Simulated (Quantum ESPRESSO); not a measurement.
**AlN (P6_3mc): modes at Γ and the response to a field**

Which modes does AlN (P6_3mc) have at the zone centre?

Calculated with Quantum ESPRESSO 7.5; DFT LDA, scalar-relativistic, plane waves, PseudoDojo norm-conserving pseudopotentials.

**Measured values to reproduce.**

For AlN, wurtzite (literature value), “Electronic structure and chemical bonding anisotropy investigation of wurtzite AlN” (2011, arxiv:1112.6088) quotes earlier work: lattice constant a (a lattice parameter, reported experimental value) 3.111 Å [Literature experimental value cited in the paper's theory part].

For AlN, wurtzite (m-face PVT-grown bulk crystal, 300 K), “Structural, Surface and Optical Studies of m- and c-Face AlN Crystals Grown by Physical Vapor Transport Method” (2023, pmc:10004678) gives, by micro-Raman, 532 nm excitation: Raman mode (E2(low)) about 247.6 cm⁻¹; Raman mode (A1(TO)) about 610.4 cm⁻¹ [m-face sample; 325 nm excitation gives 609.2 cm-1]; Raman mode (E2(high)) about 656.1 cm⁻¹ [stress-sensitive mode; residual stress in the crystal is evaluated from it]; Raman mode (E1(TO)) about 669.1 cm⁻¹.

The database entry behind the starting cell differs from later determinations by our own check (inner coordinate u about 0.002 short), so it need not match the best structure at ambient conditions.

**1. The structure**

It takes space group P6_3mc (No. 186, hexagonal). The conventional cell has a = 3.113 Å, b = 3.113 Å, c = 4.981 Å, α = 90.00°, β = 90.00°, γ = 120.00°. Al has 4 N at 1.89 Å nearest. Nearest to N lie 4 Al at 1.89 Å. Farther neighbours and most contacts between anions are not listed.

**2. A probe with smearing**

A cheap run with smearing and empty bands tells whether the crystal has a gap, which decides between fixed occupations and smearing later on.

probe.in

```
 &control
    calculation='scf',
    prefix='x',
    outdir='./tmp',
    pseudo_dir='./pseudo',
    tprnfor=.true.,
    tstress=.true.,
    verbosity='high',
 /
 &system
    ibrav=4,
    celldm(1)=5.88271743,
    celldm(3)=1.60006425,
    nat=4,
    ntyp=2,
    ecutwfc=84.0,
    occupations='smearing',
    smearing='gaussian',
    degauss=0.01,
 /
 &electrons
    conv_thr=1.0d-07,
    mixing_beta=0.7,
    electron_maxstep=100,
 /
ATOMIC_SPECIES
 Al     26.9815  Al.upf
 N      14.0070  N.upf
ATOMIC_POSITIONS crystal
 Al     0.333333333   0.666666667   0.000000000
 Al     0.666666667   0.333333333   0.500000000
 N      0.333333333   0.666666667   0.380000000
 N      0.666666667   0.333333333   0.880000000
K_POINTS automatic
 6 6 4 0 0 0
```

On the command line:

```bash
> OMP_NUM_THREADS=1 mpirun -n 4 pw.x -nk 4 -in probe.in > probe.out
```

The program printed:

```text
[banners, grids, parts of the stress and lines that vanish by symmetry left out]
Program PWSCF v.7.5
     bravais-lattice index     =            4
     lattice parameter (alat)  =       5.8827  a.u.
[...]
kinetic-energy cutoff     =      84.0000  Ry
     charge density cutoff     =     336.0000  Ry
     scf convergence threshold =      1.0E-07
[...]
Exchange-correlation= SLA  PW   NOGX NOGC
                           (   1   4   0   0   0   0   0)
[...]
12 Sym. Ops. (no inversion) found ( 6 have fractional translation)
[...]
(     0          1          0      )
                  (     0          0          1      )
[...]
(  0.0000000  1.0000000  0.0000000 )
                  (  0.0000000  0.0000000  1.0000000 )
[...]
(     0         -1          0      )       (  0.0000000 )
[...]
(     0          0          1      )
[...]
( -0.8660254 -0.5000000  0.0000000 )
                  (  0.0000000  0.0000000  1.0000000 )
[...]
number of k points=    21  Gaussian smearing, width (Ry)=  0.0100
[...]
End of self-consistent calculation
[...]
the Fermi energy is     8.3862 ev
!    total energy              =     -51.37324488 Ry
[...]
convergence has been achieved in   9 iterations
[...]
atom    1 type  1   force =     0.00000000    0.00000000   -0.00448450
     atom    2 type  1   force =     0.00000000    0.00000000   -0.00448450
     atom    3 type  2   force =     0.00000000    0.00000000    0.00448450
     atom    4 type  2   force =    -0.00000000   -0.00000000    0.00448450
[...]
Total force =     0.008969     Total SCF correction =     0.000015
[...]
total   stress  (Ry/bohr**3)                   (kbar)     P=      -59.01
[...]
XML data file, charge density, pseudopotentials, collected wavefunctions

   JOB DONE.
```

The job ended after 5.7 s (4 MPI ranks of Arm Neoverse V1, shared host; 23 s of CPU time).

This step gave:

| Item | Value |
| --- | --- |
| volume per atom | 10.45 Å³ |
| pressure | -5.900 GPa |
| gap on the k-mesh | 4.255 eV |

A gap of 4.3 eV opens on this mesh, so the crystal is taken as an insulator; the start stands at -5.9 GPa.

**3. Relaxation**

The relaxation runs at a cutoff a fifth above that of the response, since stress converges more slowly with the basis than frequencies do. Forces and stress are brought to rest with tight thresholds.

relax.in

```
 &control
    calculation='vc-relax',
    prefix='x',
    outdir='./tmp',
    pseudo_dir='./pseudo',
    tprnfor=.true.,
    tstress=.true.,
    forc_conv_thr=2.0d-05,
    etot_conv_thr=1.0d-07,
    nstep=40,
 /
 &system
    ibrav=4,
    celldm(1)=5.88271743,
    celldm(3)=1.60006425,
    nat=4,
    ntyp=2,
    ecutwfc=101,
    occupations='fixed',
    nbnd=10,
 /
 &electrons
    conv_thr=1.0d-11,
    mixing_beta=0.7,
    electron_maxstep=100,
 /
 &ions
 /
 &cell
    press_conv_thr=0.2,
 /
ATOMIC_SPECIES
 Al     26.9815  Al.upf
 N      14.0070  N.upf
ATOMIC_POSITIONS crystal
 Al     0.333333333   0.666666667   0.000000000
 Al     0.666666667   0.333333333   0.500000000
 N      0.333333333   0.666666667   0.380000000
 N      0.666666667   0.333333333   0.880000000
K_POINTS automatic
 9 9 4 0 0 0
```

On the command line:

```bash
> OMP_NUM_THREADS=1 mpirun -n 4 pw.x -nk 4 -in relax.in > relax.out
```

The program printed:

```text
[banners, grids, parts of the stress and lines that vanish by symmetry left out]
[banner, memory and clock lines left out]
Program PWSCF v.7.5

[...]
kinetic-energy cutoff     =     101.0000  Ry
     charge density cutoff     =     404.0000  Ry
     scf convergence threshold =      1.0E-11
[...]
energy convergence thresh.=      1.0E-07
     force convergence thresh. =      2.0E-05
     press convergence thresh. =      2.0E-01
     Exchange-correlation= SLA  PW   NOGX NOGC
                           (   1   4   0   0   0   0   0)
[...]
12 Sym. Ops. (no inversion) found ( 6 have fractional translation)
[...]
number of k points=    36
[...]
End of self-consistent calculation
[...]
highest occupied, lowest unoccupied level (ev):     6.7929   11.0487
!    total energy              =     -51.37341889 Ry
[...]
convergence has been achieved in  15 iterations
[...]
atom    1 type  1   force =     0.00000000    0.00000000   -0.00443932
     atom    2 type  1   force =     0.00000000    0.00000000   -0.00443932
     atom    3 type  2   force =     0.00000000    0.00000000    0.00443932
     atom    4 type  2   force =     0.00000000    0.00000000    0.00443932
     Total force =     0.008879     Total SCF correction =     0.000000
[...]
total   stress  (Ry/bohr**3)                   (kbar)     P=      -58.58
[...]
number of bfgs steps    =   0
[...]
CELL_PARAMETERS (alat=  5.88271743)
[...]
ATOMIC_POSITIONS (crystal)
Al               0.3333333330        0.6666666670       -0.0004716299
Al               0.6666666670        0.3333333330        0.4995283701
N                0.3333333330        0.6666666670        0.3804716299
N                0.6666666670        0.3333333330        0.8804716299
[...]
New effective cutoffs (rho, wfc):  412.17  103.25
[...]
End of self-consistent calculation
[...]
highest occupied, lowest unoccupied level (ev):     7.1163   11.6347
!    total energy              =     -51.37516705 Ry
[...]
convergence has been achieved in  10 iterations
[...]
atom    1 type  1   force =    -0.00000000   -0.00000000   -0.00129111
     atom    2 type  1   force =    -0.00000000    0.00000000   -0.00129111
     atom    3 type  2   force =     0.00000000    0.00000000    0.00129111
     atom    4 type  2   force =    -0.00000000   -0.00000000    0.00129111
     Total force =     0.002582     Total SCF correction =     0.000000
[...]
total   stress  (Ry/bohr**3)                   (kbar)     P=        1.26
[...]
number of bfgs steps    =   1
[...]
CELL_PARAMETERS (alat=  5.88271743)
[...]
ATOMIC_POSITIONS (crystal)
[...]
New effective cutoffs (rho, wfc):  411.96  103.17
[...]
End of self-consistent calculation
[...]
highest occupied, lowest unoccupied level (ev):     7.1171   11.6250
!    total energy              =     -51.37517622 Ry
[...]
convergence has been achieved in   6 iterations
[...]
atom    1 type  1   force =    -0.00000000   -0.00000000   -0.00091112
     atom    2 type  1   force =     0.00000000    0.00000000   -0.00091112
     atom    3 type  2   force =    -0.00000000    0.00000000    0.00091112
     atom    4 type  2   force =    -0.00000000   -0.00000000    0.00091112
     Total force =     0.001822     Total SCF correction =     0.000000
[...]
total   stress  (Ry/bohr**3)                   (kbar)     P=        0.01
[...]
number of bfgs steps    =   2
[...]
CELL_PARAMETERS (alat=  5.88271743)
[...]
ATOMIC_POSITIONS (crystal)
[...]
New effective cutoffs (rho, wfc):  411.85  103.10
[...]
End of self-consistent calculation
[...]
highest occupied, lowest unoccupied level (ev):     7.1255   11.6250
!    total energy              =     -51.37518355 Ry
[...]
convergence has been achieved in   6 iterations
[...]
atom    1 type  1   force =    -0.00000000   -0.00000000   -0.00046022
     atom    2 type  1   force =    -0.00000000   -0.00000000   -0.00046022
[...]
Total force =     0.000920     Total SCF correction =     0.000001
[...]
total   stress  (Ry/bohr**3)                   (kbar)     P=       -0.25
[...]
number of bfgs steps    =   3
[...]
CELL_PARAMETERS (alat=  5.88271743)
[...]
ATOMIC_POSITIONS (crystal)
[...]
New effective cutoffs (rho, wfc):  411.82  103.04
[...]
End of self-consistent calculation
[...]
highest occupied, lowest unoccupied level (ev):     7.1370   11.6293
!    total energy              =     -51.37518644 Ry
[...]
convergence has been achieved in   6 iterations
[...]
Total force =     0.000003     Total SCF correction =     0.000001
[...]
total   stress  (Ry/bohr**3)                   (kbar)     P=       -0.10
[...]
number of bfgs steps    =   4
[...]
small trust_radius: resetting bfgs history
[...]
CELL_PARAMETERS (alat=  5.88271743)
[...]
ATOMIC_POSITIONS (crystal)
[...]
New effective cutoffs (rho, wfc):  411.84  103.04
[...]
End of self-consistent calculation
[...]
highest occupied, lowest unoccupied level (ev):     7.1376   11.6303
!    total energy              =     -51.37518645 Ry
[...]
convergence has been achieved in   6 iterations
[...]
atom    1 type  1   force =     0.00000000    0.00000000   -0.00000578
     atom    2 type  1   force =    -0.00000000   -0.00000000   -0.00000578
     atom    3 type  2   force =     0.00000000    0.00000000    0.00000578
     atom    4 type  2   force =    -0.00000000   -0.00000000    0.00000578
     Total force =     0.000012     Total SCF correction =     0.000000
[...]
total   stress  (Ry/bohr**3)                   (kbar)     P=        0.01
[...]
bfgs converged in   6 scf cycles and   5 bfgs steps
[...]
End of BFGS Geometry Optimization
     Final enthalpy           =     -51.3751864488 Ry
     File ./tmp/x.bfgs deleted, as requested
[...]
CELL_PARAMETERS (alat=  5.88271743)
[...]
ATOMIC_POSITIONS (crystal)
[...]
N                0.3333333330        0.6666666670        0.3809760718
N                0.6666666670        0.3333333330        0.8809760718
[...]
Final scf calculation at the relaxed structure.
[...]
kinetic-energy cutoff     =     101.0000  Ry
     charge density cutoff     =     404.0000  Ry
     scf convergence threshold =      1.0E-13
[...]
press convergence thresh. =      2.0E-01
     Exchange-correlation= SLA  PW   NOGX NOGC
                           (   1   4   0   0   0   0   0)
[...]
12 Sym. Ops. (no inversion) found ( 6 have fractional translation)
[...]
number of k points=    36
[...]
c_bands:  1 eigenvalues not converged
[...]
End of self-consistent calculation
[...]
highest occupied, lowest unoccupied level (ev):     7.1376   11.6303
!    total energy              =     -51.37517283 Ry
[...]
convergence has been achieved in  20 iterations
[...]
atom    1 type  1   force =     0.00000000    0.00000000   -0.00000593
     atom    2 type  1   force =     0.00000000   -0.00000000   -0.00000593
     atom    3 type  2   force =     0.00000000    0.00000000    0.00000593
     atom    4 type  2   force =    -0.00000000   -0.00000000    0.00000593
     Total force =     0.000012     Total SCF correction =     0.000000
[...]
total   stress  (Ry/bohr**3)                   (kbar)     P=        0.02
[...]
XML data file, charge density, pseudopotentials, collected wavefunctions
```

Run time: 57 s. Hardware: 4 MPI ranks; 3.8 min of CPU time.

Relaxation path:

| step | energy less that of the first step (eV) | largest force (eV/Å) | pressure (GPa) | volume (Å³) |
| --- | --- | --- | --- | --- |
| 1 | 0.0000 | 0.1141 | -5.86 | 41.80 |
| 2 | -0.0238 | 0.0332 | 0.13 | 40.57 |
| 3 | -0.0239 | 0.0234 | 0.00 | 40.59 |
| 4 | -0.0240 | 0.0118 | -0.03 | 40.59 |
| 5 | -0.0240 | 0.0000 | -0.01 | 40.58 |
| 6 | -0.0240 | 0.0001 | 0.00 | 40.58 |
| 7 | -0.0239 | 0.0002 | 0.00 | 40.58 |

| conventional cell, symmetrised | before | after | change |
| --- | --- | --- | --- |
| a (Å) | 3.113 | 3.082 | -1.0 % |
| b (Å) | 3.113 | 3.082 | -1.0 % |
| c (Å) | 4.981 | 4.933 | -1.0 % |
| volume (Å³/atom) | 10.45 | 10.15 | -2.9 % |

The relaxed structure:

```xyz
4
Lattice="3.0820 0.0000 0.0000 -1.5410 2.6691 0.0000 0.0000 0.0000 4.9333" Properties=species:S:1:pos:R:3 pbc="T T T"
Al    0.0000    1.7794   -0.0048
Al    1.5410    0.8897    2.4618
N     0.0000    1.7794    1.8795
N     1.5410    0.8897    4.3461
```

The last row of the table of steps is pw.x's closing run on a basis chosen anew for the final cell, so its energy can jump.

This step gave:

```yaml
volume_per_atom: 10.15 Å³
pressure: 0.002333 GPa
gap_on_the_k_mesh: 4.493 eV
```

The volume changes by -2.9 % from the cell with which this run began.

**4. Ground state**

The response is built on this ground state, so it is converged far tighter than an energy would need. With a gap, occupations are fixed, which also allows the response to an electric field.

scf.in

```
 &control
    calculation='scf',
    prefix='x',
    outdir='./tmp',
    pseudo_dir='./pseudo',
    tprnfor=.true.,
    tstress=.true.,
 /
 &system
    ibrav=4,
    celldm(1)=5.82420109,
    celldm(3)=1.60065706,
    nat=4,
    ntyp=2,
    ecutwfc=84.0,
    occupations='fixed',
    nbnd=10,
 /
 &electrons
    conv_thr=1.0d-12,
    mixing_beta=0.7,
    electron_maxstep=100,
 /
ATOMIC_SPECIES
 Al     26.9815  Al.upf
 N      14.0070  N.upf
ATOMIC_POSITIONS crystal
 Al     0.333333333   0.666666667  -0.000976072
 Al     0.666666667   0.333333333   0.499023928
 N      0.333333333   0.666666667   0.380976072
 N      0.666666667   0.333333333   0.880976072
K_POINTS automatic
 9 9 4 0 0 0
```

On the command line:

```bash
> OMP_NUM_THREADS=1 mpirun -n 4 pw.x -nk 4 -in scf.in > scf.out
```

The program printed:

```text
[banners, grids, parts of the stress and lines that vanish by symmetry left out]
[banner, memory and clock lines left out]
Program PWSCF v.7.5

[...]
kinetic-energy cutoff     =      84.0000  Ry
     charge density cutoff     =     336.0000  Ry
     scf convergence threshold =      1.0E-12
[...]
Exchange-correlation= SLA  PW   NOGX NOGC
                           (   1   4   0   0   0   0   0)
[...]
12 Sym. Ops. (no inversion) found ( 6 have fractional translation)
[...]
number of k points=    36
[...]
End of self-consistent calculation
[...]
highest occupied, lowest unoccupied level (ev):     7.1377   11.6303
!    total energy              =     -51.37509974 Ry
[...]
convergence has been achieved in  17 iterations
[...]
atom    1 type  1   force =     0.00000000    0.00000000   -0.00000658
     atom    2 type  1   force =     0.00000000    0.00000000   -0.00000658
     atom    3 type  2   force =     0.00000000    0.00000000    0.00000658
     atom    4 type  2   force =     0.00000000   -0.00000000    0.00000658
     Total force =     0.000013     Total SCF correction =     0.000000
[...]
total   stress  (Ry/bohr**3)                   (kbar)     P=        0.13
[...]
XML data file, charge density, pseudopotentials, collected wavefunctions
```

It took 12 s on 4 MPI ranks.

Numbers from this step:

- pressure: 0.01267 GPa

The cell stands at 0.013 GPa, close enough for phonons.

[end of part 1 of 3]

[Host names and launcher messages were left out of these logs when they were recorded.]

[Logs are printed without paths, hosts, clocks, repeated set-up lines and the standing remarks that a program may print on its own settings, such as how far it seeks lower states.]

[Hosts, paths, dates, database ids (printed as entryN), source tags and the programs' standing remarks are cut or masked in the printed files.]
